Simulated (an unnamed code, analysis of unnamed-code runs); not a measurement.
**A hop of Br in Na3BrO (Pm-3m), charge +1**

Aim: the barrier of one jump in Na3BrO (Pm-3m) at charge +1: V_Br hop (4.5 Å). The model is a cell of 80 host atoms with 1 Br taken out; Br is the atom that moves.

Main program and level: unnamed code; plane-wave PAW DFT, PBEsol; nudged elastic band between two relaxed defect structures at fixed charge in a uniform background.

This is a report of a sequence of runs, with most program output left out.

### Step 1. The structure

The cell holds 79 atoms: 48 Na, 15 Br and 16 O. Cell: a = 12.847 Å, b = 12.847 Å, c = 12.847 Å, α = 60.0°, β = 60.0°, γ = 60.0°. It derives from Na3BrO (space group Pm-3m). Nearest the centre at fractional (0.375, 0.625, 0.625): Na36 at 2.27 Å, Br38 at 2.27 Å, Na34 at 2.27 Å, Na75 at 2.27 Å, Na73 at 2.27 Å, O20 at 3.21 Å, O39 at 3.21 Å, O30 at 3.21 Å. The cell carries charge +1.

The cell's shortest repeat is 12.8 Å.

### Step 2. Relaxation of the start point, charge +1

The ends come first: from an unrelaxed start the top is counted from too high an energy, and the barrier comes out too low. Small random displacements break the symmetry of the ideal sites, so that the defect can distort if it gains by it. The charge of +1 is set by the electron count, and a uniform background keeps the cell neutral.

Contents of qp1_c80k1s.start/input.yaml:

```yaml
crystal:
  lattice:
    - [0.0, 9.08406599, 9.08406599]
    - [9.08406599, 0.0, 9.08406599]
    - [9.08406599, 9.08406599, 0.0]
  atoms:
    - { symbol: Na, position: [0.0, 0.25, 0.25] }
    - { symbol: Na, position: [0.25, 0.0, 0.0] }
    - { symbol: Na, position: [0.0, 0.25, 0.0] }
    - { symbol: Na, position: [0.25, 0.0, 0.25] }
    - { symbol: Na, position: [0.0, 0.0, 0.25] }
    - { symbol: Na, position: [0.25, 0.25, 0.0] }
    - { symbol: Br, position: [0.0, 0.0, 0.0] }
    - { symbol: Br, position: [0.25, 0.25, 0.25] }
[... 67 atom lines left out ...]
    - { symbol: Na, position: [0.75, 0.75, 0.5] }
    - { symbol: Br, position: [0.75, 0.75, 0.75] }
    - { symbol: O, position: [0.625, 0.625, 0.625] }
    - { symbol: O, position: [0.875, 0.875, 0.875] }
total_charge: 1
basis:
  ecutwfc: 420
  xc_grid: 2
hamiltonian:
  xc: pbesol
kpoints:
  mp_grid: { grid: [1, 1, 1], shift: [0.25, 0.25, 0.25] }
scf:
  occupations: { method: fixed }
  max_iter: 100
output:
  forces: true
relax:
  f_tol: 0.02
  max_steps: 70
  random_displacement: { amplitude: 0.03, seed: 9434 }
```

On the command line:

```console
dft run input.yaml --threads 4 --pin off --max-ram 14131MiB --backend cpu --events-out ev --progress --plain --runs-dir out
```

Run time: 1.8 min. Hardware: 4 threads of Arm Neoverse V1, shared host; peak memory 2.8 GiB; 7.1 min of CPU time.

Relaxation path:

| step | energy less that of the first step (eV) | largest force component (eV/Å) |
| --- | --- | --- |
| 1 | 0.0000 | 0.5614 |
| 2 | -0.4220 | 0.2192 |
| 3 | -0.4903 | 0.0208 |
| 4 | -0.4922 | 0.0016 |

The atoms that moved most (Å, from the sites as typed, ahead of the random displacement, the mean shift of all atoms taken out):

| atom | dx | dy | dz | length |
| --- | --- | --- | --- | --- |
| Na61 | 0.000 | -0.088 | 0.086 | 0.123 |
| Na72 | 0.000 | 0.087 | 0.087 | 0.123 |
| Na51 | 0.000 | 0.086 | -0.088 | 0.123 |
| Na32 | 0.000 | -0.085 | -0.087 | 0.122 |
| Na36 | 0.085 | -0.087 | 0.000 | 0.121 |
| Na53 | -0.086 | 0.000 | -0.085 | 0.121 |
| Na65 | -0.085 | -0.086 | 0.000 | 0.121 |
| Na75 | 0.084 | 0.087 | 0.000 | 0.121 |

Neighbours of Br38 at the end:

| atom | distance (Å) |
| --- | --- |
| Na34 | 3.192 |
| Na73 | 3.193 |
| Na36 | 3.194 |
| Na75 | 3.195 |
| Na71 | 3.213 |
| Na22 | 3.214 |
| Na12 | 3.214 |
| Na31 | 3.214 |
| Na15 | 3.234 |
| Na23 | 3.234 |
| Na26 | 3.234 |
| Na14 | 3.235 |

Numbers from this step:

* free energy: -120933.6417 eV
* r.m.s. move of the farther half of the atoms: 0.01342 Å
* largest move from the ideal geometry of this structure, a common shift of the far atoms taken out: 0.1267 Å

The relaxation gained 0.492 eV and ended with a largest force component of 0.0016 eV/Å.

### Step 3. Relaxation of the end point, charge +1

The end point is relaxed in the same cell and settings, so that the two energies compare. Atoms more than 3.2 Å from the middle of the hop start where the first relaxation left them, the nearer ones on or close to their ideal places, with small random displacements.

Contents of qp1_c80k1s.end/input.yaml:

```yaml
crystal:
  lattice:
    - [0.0, 9.08406599, 9.08406599]
    - [9.08406599, 0.0, 9.08406599]
    - [9.08406599, 9.08406599, 0.0]
  atoms:
    - { symbol: Na, position: [0.00041803, 0.24964892, 0.24961309] }
    - { symbol: Na, position: [0.24935946, -4.594e-05, -8.263e-05] }
[... 9 atom lines left out ...]
    - { symbol: Na, position: [0.2496567, 0.00042324, 0.5001352] }
[... 7 atom lines left out ...]
    - { symbol: O, position: [0.37612235, 0.37593651, 0.87176019] }
[... 1 atom line left out ...]
    - { symbol: Na, position: [0.24983356, 0.50010578, 0.00040736] }
[... 7 atom lines left out ...]
    - { symbol: O, position: [0.37606857, 0.87177549, 0.3759678] }
[... 3 atom lines left out ...]
    - { symbol: Na, position: [0.25, 0.5, 0.75] }
[... 1 atom line left out ...]
    - { symbol: Na, position: [0.25, 0.75, 0.5] }
[... 1 atom line left out ...]
    - { symbol: Br, position: [0.5, 0.5, 0.5] }
    - { symbol: O, position: [0.12824691, 0.62387542, 0.62389123] }
[... 31 atom lines left out ...]
    - { symbol: Na, position: [0.49980564, 0.75022673, 0.75031603] }
[... 1 atom line left out ...]
    - { symbol: Na, position: [0.5, 0.75, 0.5] }
[... 1 atom line left out ...]
    - { symbol: Na, position: [0.5, 0.5, 0.75] }
[... 2 atom lines left out ...]
    - { symbol: O, position: [0.62400273, 0.62390646, 0.62390189] }
    - { symbol: O, position: [0.8749961, 0.87483903, 0.87490497] }
total_charge: 1
basis:
  ecutwfc: 420
  xc_grid: 2
hamiltonian:
  xc: pbesol
kpoints:
  mp_grid: { grid: [1, 1, 1], shift: [0.25, 0.25, 0.25] }
scf:
  occupations: { method: fixed }
  max_iter: 100
output:
  forces: true
relax:
  f_tol: 0.02
  max_steps: 70
  random_displacement: { amplitude: 0.01, seed: 9434 }
```

Wall time 1.8 min (4 threads); peak memory 2.9 GiB; 6.9 min of CPU time.

Relaxation path:

| step | energy less that of the first step (eV) | largest force component (eV/Å) |
| --- | --- | --- |
| 1 | 0.0000 | 0.5184 |
| 2 | -0.5610 | 0.1483 |
| 3 | -0.6320 | 0.0088 |
| 4 | -0.6320 | 0.0088 |

The atoms that moved most (Å, from the sites as typed, ahead of the random displacement):

| atom | dx | dy | dz | length |
| --- | --- | --- | --- | --- |
| Na36 | -0.097 | -0.086 | 0.000 | 0.129 |
| Na75 | -0.097 | 0.086 | 0.000 | 0.129 |
| Na34 | -0.098 | 0.000 | -0.084 | 0.129 |
| Na73 | -0.098 | 0.000 | 0.083 | 0.129 |
| Na14 | 0.079 | 0.000 | 0.095 | 0.123 |
| Na71 | -0.010 | 0.085 | 0.087 | 0.122 |
| Na22 | -0.011 | 0.084 | -0.086 | 0.121 |
| Na23 | 0.077 | 0.000 | -0.093 | 0.121 |

Neighbours of Br38 at the end:

| atom | distance (Å) |
| --- | --- |
| Na34 | 3.185 |
| Na73 | 3.186 |
| Na75 | 3.188 |
| Na36 | 3.188 |
| Na32 | 3.218 |
| Na51 | 3.219 |
| Na61 | 3.222 |
| Na72 | 3.222 |
| Na64 | 3.233 |
| Na65 | 3.233 |
| Na56 | 3.234 |
| Na53 | 3.234 |

Numbers from this step:

- free energy: -120933.6414 eV
- r.m.s. move of the farther half of the atoms: 0.01346 Å
- largest move from the ideal geometry of this structure, a common shift of the far atoms taken out: 0.1320 Å

The relaxation gained 0.632 eV and ended with a largest force component of 0.0088 eV/Å. The end lies within 1 meV of the start.

### Step 4. Nudged elastic band, charge +1

3 movable images are laid between the ends on a pair-potential path, which keeps atoms from colliding in the first guess. Each image feels the true force across the path and a spring force along it. The highest image is set to climb to the top of the path.

This step: plane-wave PAW DFT, PBEsol; nudged elastic band between two relaxed defect structures at fixed charge in a uniform background.

Contents of qp1_c80k1s.neb/input.yaml:

```yaml
crystal:
  lattice:
    - [0.0, 9.08406599, 9.08406599]
    - [9.08406599, 0.0, 9.08406599]
    - [9.08406599, 9.08406599, 0.0]
  atoms:
    - { symbol: Na, position: [0.0005643, 0.24956388, 0.24978448] }
    - { symbol: Na, position: [0.24950573, -0.00013099, 8.875e-05] }
    - { symbol: Na, position: [0.00018858, 0.2490184, 0.00011818] }
    - { symbol: Na, position: [0.24978829, 0.00053047, 0.24980091] }
    - { symbol: Na, position: [0.00031572, -0.00024886, 0.24929197] }
    - { symbol: Na, position: [0.24974892, 0.24961323, 0.00069255] }
    - { symbol: Br, position: [0.0001912, -0.0001263, 0.00012401] }
    - { symbol: Br, position: [0.25019747, 0.24990536, 0.2501403] }
    - { symbol: O, position: [0.12524438, 0.12495006, 0.12518146] }
    - { symbol: O, position: [0.37623417, 0.3759206, 0.37615546] }
    - { symbol: Na, position: [0.00020899, 0.2490819, 0.75091659] }
    - { symbol: Na, position: [0.24980296, 0.0003382, 0.50030659] }
    - { symbol: Na, position: [0.00072265, 0.24949077, 0.50027879] }
    - { symbol: Na, position: [0.24943521, -7.35e-05, 0.75087241] }
    - { symbol: Na, position: [0.00021346, -0.0001759, 0.75101545] }
    - { symbol: Na, position: [0.2498565, 0.24951774, 0.50017588] }
    - { symbol: Br, position: [0.00019605, -0.00016802, 0.50013661] }
    - { symbol: Br, position: [0.25188233, 0.2515576, 0.74839625] }
    - { symbol: O, position: [0.12525316, 0.12492034, 0.62492964] }
    - { symbol: O, position: [0.37626862, 0.37585146, 0.87193157] }
    - { symbol: Na, position: [5.849e-05, 0.75068413, 0.24928403] }
    - { symbol: Na, position: [0.24997983, 0.50002074, 0.00057874] }
    - { symbol: Na, position: [0.0002105, 0.75049637, 0.00011694] }
    - { symbol: Na, position: [0.24984445, 0.5000989, 0.24975223] }
    - { symbol: Na, position: [0.00086777, 0.49985065, 0.24976194] }
    - { symbol: Na, position: [0.24927704, 0.75077967, 0.00011708] }
    - { symbol: Br, position: [0.00018602, 0.49986726, 0.00011935] }
    - { symbol: Br, position: [0.25183249, 0.74821793, 0.25177726] }
    - { symbol: O, position: [0.12525962, 0.62465176, 0.12516538] }
    - { symbol: O, position: [0.37621483, 0.87169044, 0.37613919] }
    - { symbol: Na, position: [-0.00031674, 0.75022996, 0.75039667] }
    - { symbol: Na, position: [0.24074459, 0.49978213, 0.50017497] }
    - { symbol: Na, position: [-0.00031458, 0.75007078, 0.49995199] }
    - { symbol: Na, position: [0.24081552, 0.49984479, 0.75951194] }
    - { symbol: Na, position: [-0.00035708, 0.49974364, 0.7505299] }
    - { symbol: Na, position: [0.24073765, 0.75930343, 0.50002396] }
    - { symbol: Br, position: [0.0002096, 0.49989985, 0.50011944] }
    - { symbol: Br, position: [0.25192381, 0.74810372, 0.74838057] }
    - { symbol: O, position: [0.12839318, 0.62379037, 0.62406262] }
    - { symbol: O, position: [0.37540361, 0.87478602, 0.87502496] }
    - { symbol: Na, position: [0.50030367, 0.24960444, 0.24971038] }
    - { symbol: Na, position: [0.75105199, -0.00023077, 0.00022097] }
    - { symbol: Na, position: [0.50028941, 0.24940198, 0.00070168] }
    - { symbol: Na, position: [0.75098288, 8.46e-06, 0.2493328] }
    - { symbol: Na, position: [0.50032551, 0.0003875, 0.24985867] }
    - { symbol: Na, position: [0.7509338, 0.2491363, 2.87e-05] }
    - { symbol: Br, position: [0.50017345, -0.00015241, 0.00010902] }
    - { symbol: Br, position: [0.74846267, 0.2515876, 0.25184887] }
    - { symbol: O, position: [0.62499409, 0.12493242, 0.12518973] }
    - { symbol: O, position: [0.87199262, 0.37592035, 0.37620515] }
    - { symbol: Na, position: [0.50008732, 0.24030176, 0.75965134] }
    - { symbol: Na, position: [0.75071586, -0.00065152, 0.49997066] }
    - { symbol: Na, position: [0.50024328, 0.24041044, 0.50008925] }
    - { symbol: Na, position: [0.75052142, -0.00066912, 0.75052774] }
    - { symbol: Na, position: [0.50020116, -0.00080958, 0.75035436] }
    - { symbol: Na, position: [0.75957121, 0.24048438, 0.500275] }
    - { symbol: Br, position: [0.50019252, -0.00016977, 0.50012572] }
    - { symbol: Br, position: [0.74850223, 0.2515654, 0.7484652] }
    - { symbol: O, position: [0.62417165, 0.12802727, 0.62409389] }
    - { symbol: O, position: [0.87512672, 0.37507744, 0.87506388] }
    - { symbol: Na, position: [0.5000452, 0.75944029, 0.24055141] }
    - { symbol: Na, position: [0.7505558, 0.49964935, -0.0003028] }
    - { symbol: Na, position: [0.50013269, 0.75011279, -0.00051578] }
    - { symbol: Na, position: [0.75949417, 0.50002309, 0.24081791] }
    - { symbol: Na, position: [0.50014247, 0.49991856, 0.24070317] }
    - { symbol: Na, position: [0.75053058, 0.7501738, -0.00042363] }
    - { symbol: Br, position: [0.50017837, 0.49988101, 8.574e-05] }
    - { symbol: Br, position: [0.74846794, 0.74816569, 0.25182656] }
    - { symbol: O, position: [0.62411428, 0.62383391, 0.12831658] }
    - { symbol: O, position: [0.87513241, 0.87480636, 0.37531511] }
    - { symbol: Na, position: [0.49995191, 0.75014169, 0.75048741] }
    - { symbol: Na, position: [0.75974003, 0.49989793, 0.50011593] }
    - { symbol: Na, position: [0.50019987, 0.75920591, 0.50008033] }
    - { symbol: Na, position: [0.75056581, 0.49986357, 0.75043963] }
    - { symbol: Na, position: [0.50034702, 0.49969223, 0.75951173] }
    - { symbol: Na, position: [0.75038522, 0.75037192, 0.50001643] }
    - { symbol: Br, position: [0.75019159, 0.74982289, 0.75009711] }
    - { symbol: O, position: [0.62414899, 0.62382141, 0.62407327] }
    - { symbol: O, position: [0.87514237, 0.87475399, 0.87507636] }
total_charge: 1
basis:
  ecutwfc: 420
  xc_grid: 2
hamiltonian:
  xc: pbesol
kpoints:
  mp_grid: { grid: [1, 1, 1], shift: [0.25, 0.25, 0.25] }
scf:
  occupations: { method: fixed }
  max_iter: 100
output:
  forces: true
neb:
  images: 3
  f_tol: 0.04
  climbing: true
  initial_path: idpp
  max_iterations: 45
  order_check: false
  final_atoms:
    - { symbol: Na, position: [-0.00087823, 0.24977488, 0.25026478] }
    - { symbol: Na, position: [0.2500039, 0.00012567, 0.00063049] }
[... 9 atom lines left out ...]
    - { symbol: Na, position: [0.25001963, 0.00909166, 0.49084659] }
[... 7 atom lines left out ...]
    - { symbol: O, position: [0.37406612, 0.37772383, 0.87417014] }
[... 1 atom line left out ...]
    - { symbol: Na, position: [0.25013729, 0.49012524, 0.00970423] }
[... 7 atom lines left out ...]
    - { symbol: O, position: [0.37405299, 0.87372694, 0.3782719] }
    - { symbol: Na, position: [-0.00937582, 0.74959985, 0.75018091] }
[... 2 atom lines left out ...]
    - { symbol: Na, position: [0.2505641, 0.48999383, 0.749732] }
[... 1 atom line left out ...]
    - { symbol: Na, position: [0.25040609, 0.74940041, 0.49043773] }
[... 1 atom line left out ...]
    - { symbol: Br, position: [0.49821329, 0.50146873, 0.5021074] }
    - { symbol: O, position: [0.1261744, 0.62562683, 0.62619025] }
[... 33 atom lines left out ...]
    - { symbol: Na, position: [0.50977866, 0.7491958, 0.49051072] }
[... 1 atom line left out ...]
    - { symbol: Na, position: [0.50984459, 0.48992334, 0.74991648] }
[... 2 atom lines left out ...]
    - { symbol: O, position: [0.62209914, 0.62566809, 0.62616696] }
    - { symbol: O, position: [0.87824054, 0.87363393, 0.87418724] }
```

Elapsed: 12 min, on 4 threads; peak memory 8.1 GiB; 36 min of CPU time.

Images along the path:

| image | path (Å) | energy (eV) | Br38: x, y, z (Å) |
| --- | --- | --- | --- |
| 0 | 0.000 | 0.0000 | 13.594, 9.087, 9.084 |
| 1 | 1.193 | 0.7228 | 12.506, 9.092, 9.082 |
| 2 | 2.385 | 1.6643 | 11.354, 9.094, 9.081 |
| 3 | 3.578 | 0.7228 | 10.203, 9.093, 9.081 |
| 4 | 4.771 | 0.0003 | 9.117, 9.087, 9.081 |

Numbers from this step:

```yaml
free_energy: -120931.9774 eV
barrier_forward: 1.664 eV
barrier_backward: 1.664 eV
end_less_start: 2.91e-4 eV
hop_length: 4.478 Å
```

Track of the atom that was set to move:

| image | x (Å) | y (Å) | z (Å) | nearest neighbour | distance (Å) |
| --- | --- | --- | --- | --- | --- |
| 0 | 13.59 | 9.087 | 9.084 | Na | 3.192 |
| 1 | 12.51 | 9.092 | 9.082 | Na | 2.755 |
| 2 | 11.35 | 9.094 | 9.081 | Na | 2.61 |
| 3 | 10.2 | 9.093 | 9.081 | Na | 2.755 |
| 4 | 9.117 | 9.087 | 9.081 | Na | 3.185 |

The band met its tolerance of 0.04 eV/Å after 4 iterations, with image 2 on top (the start counts as 0). Br38, which moves farthest between the ends, has 12 Na at 3.19 to 3.24 Å nearest at the start and 4 Na at 2.61 Å at the top. In at least one step between neighbouring images a covalent bond changes partner or an atom goes far. The images sample such a step coarsely, so the top may lie higher.

(Part 1 of 2 ends here.)

[Logs are printed without paths, hosts, clocks, repeated set-up lines and the standing remarks that a program may print on its own settings, such as how far it seeks lower states.]

[Hosts, paths, dates, database ids (printed as entryN), source tags and the programs' standing remarks are cut or masked in the printed files.]
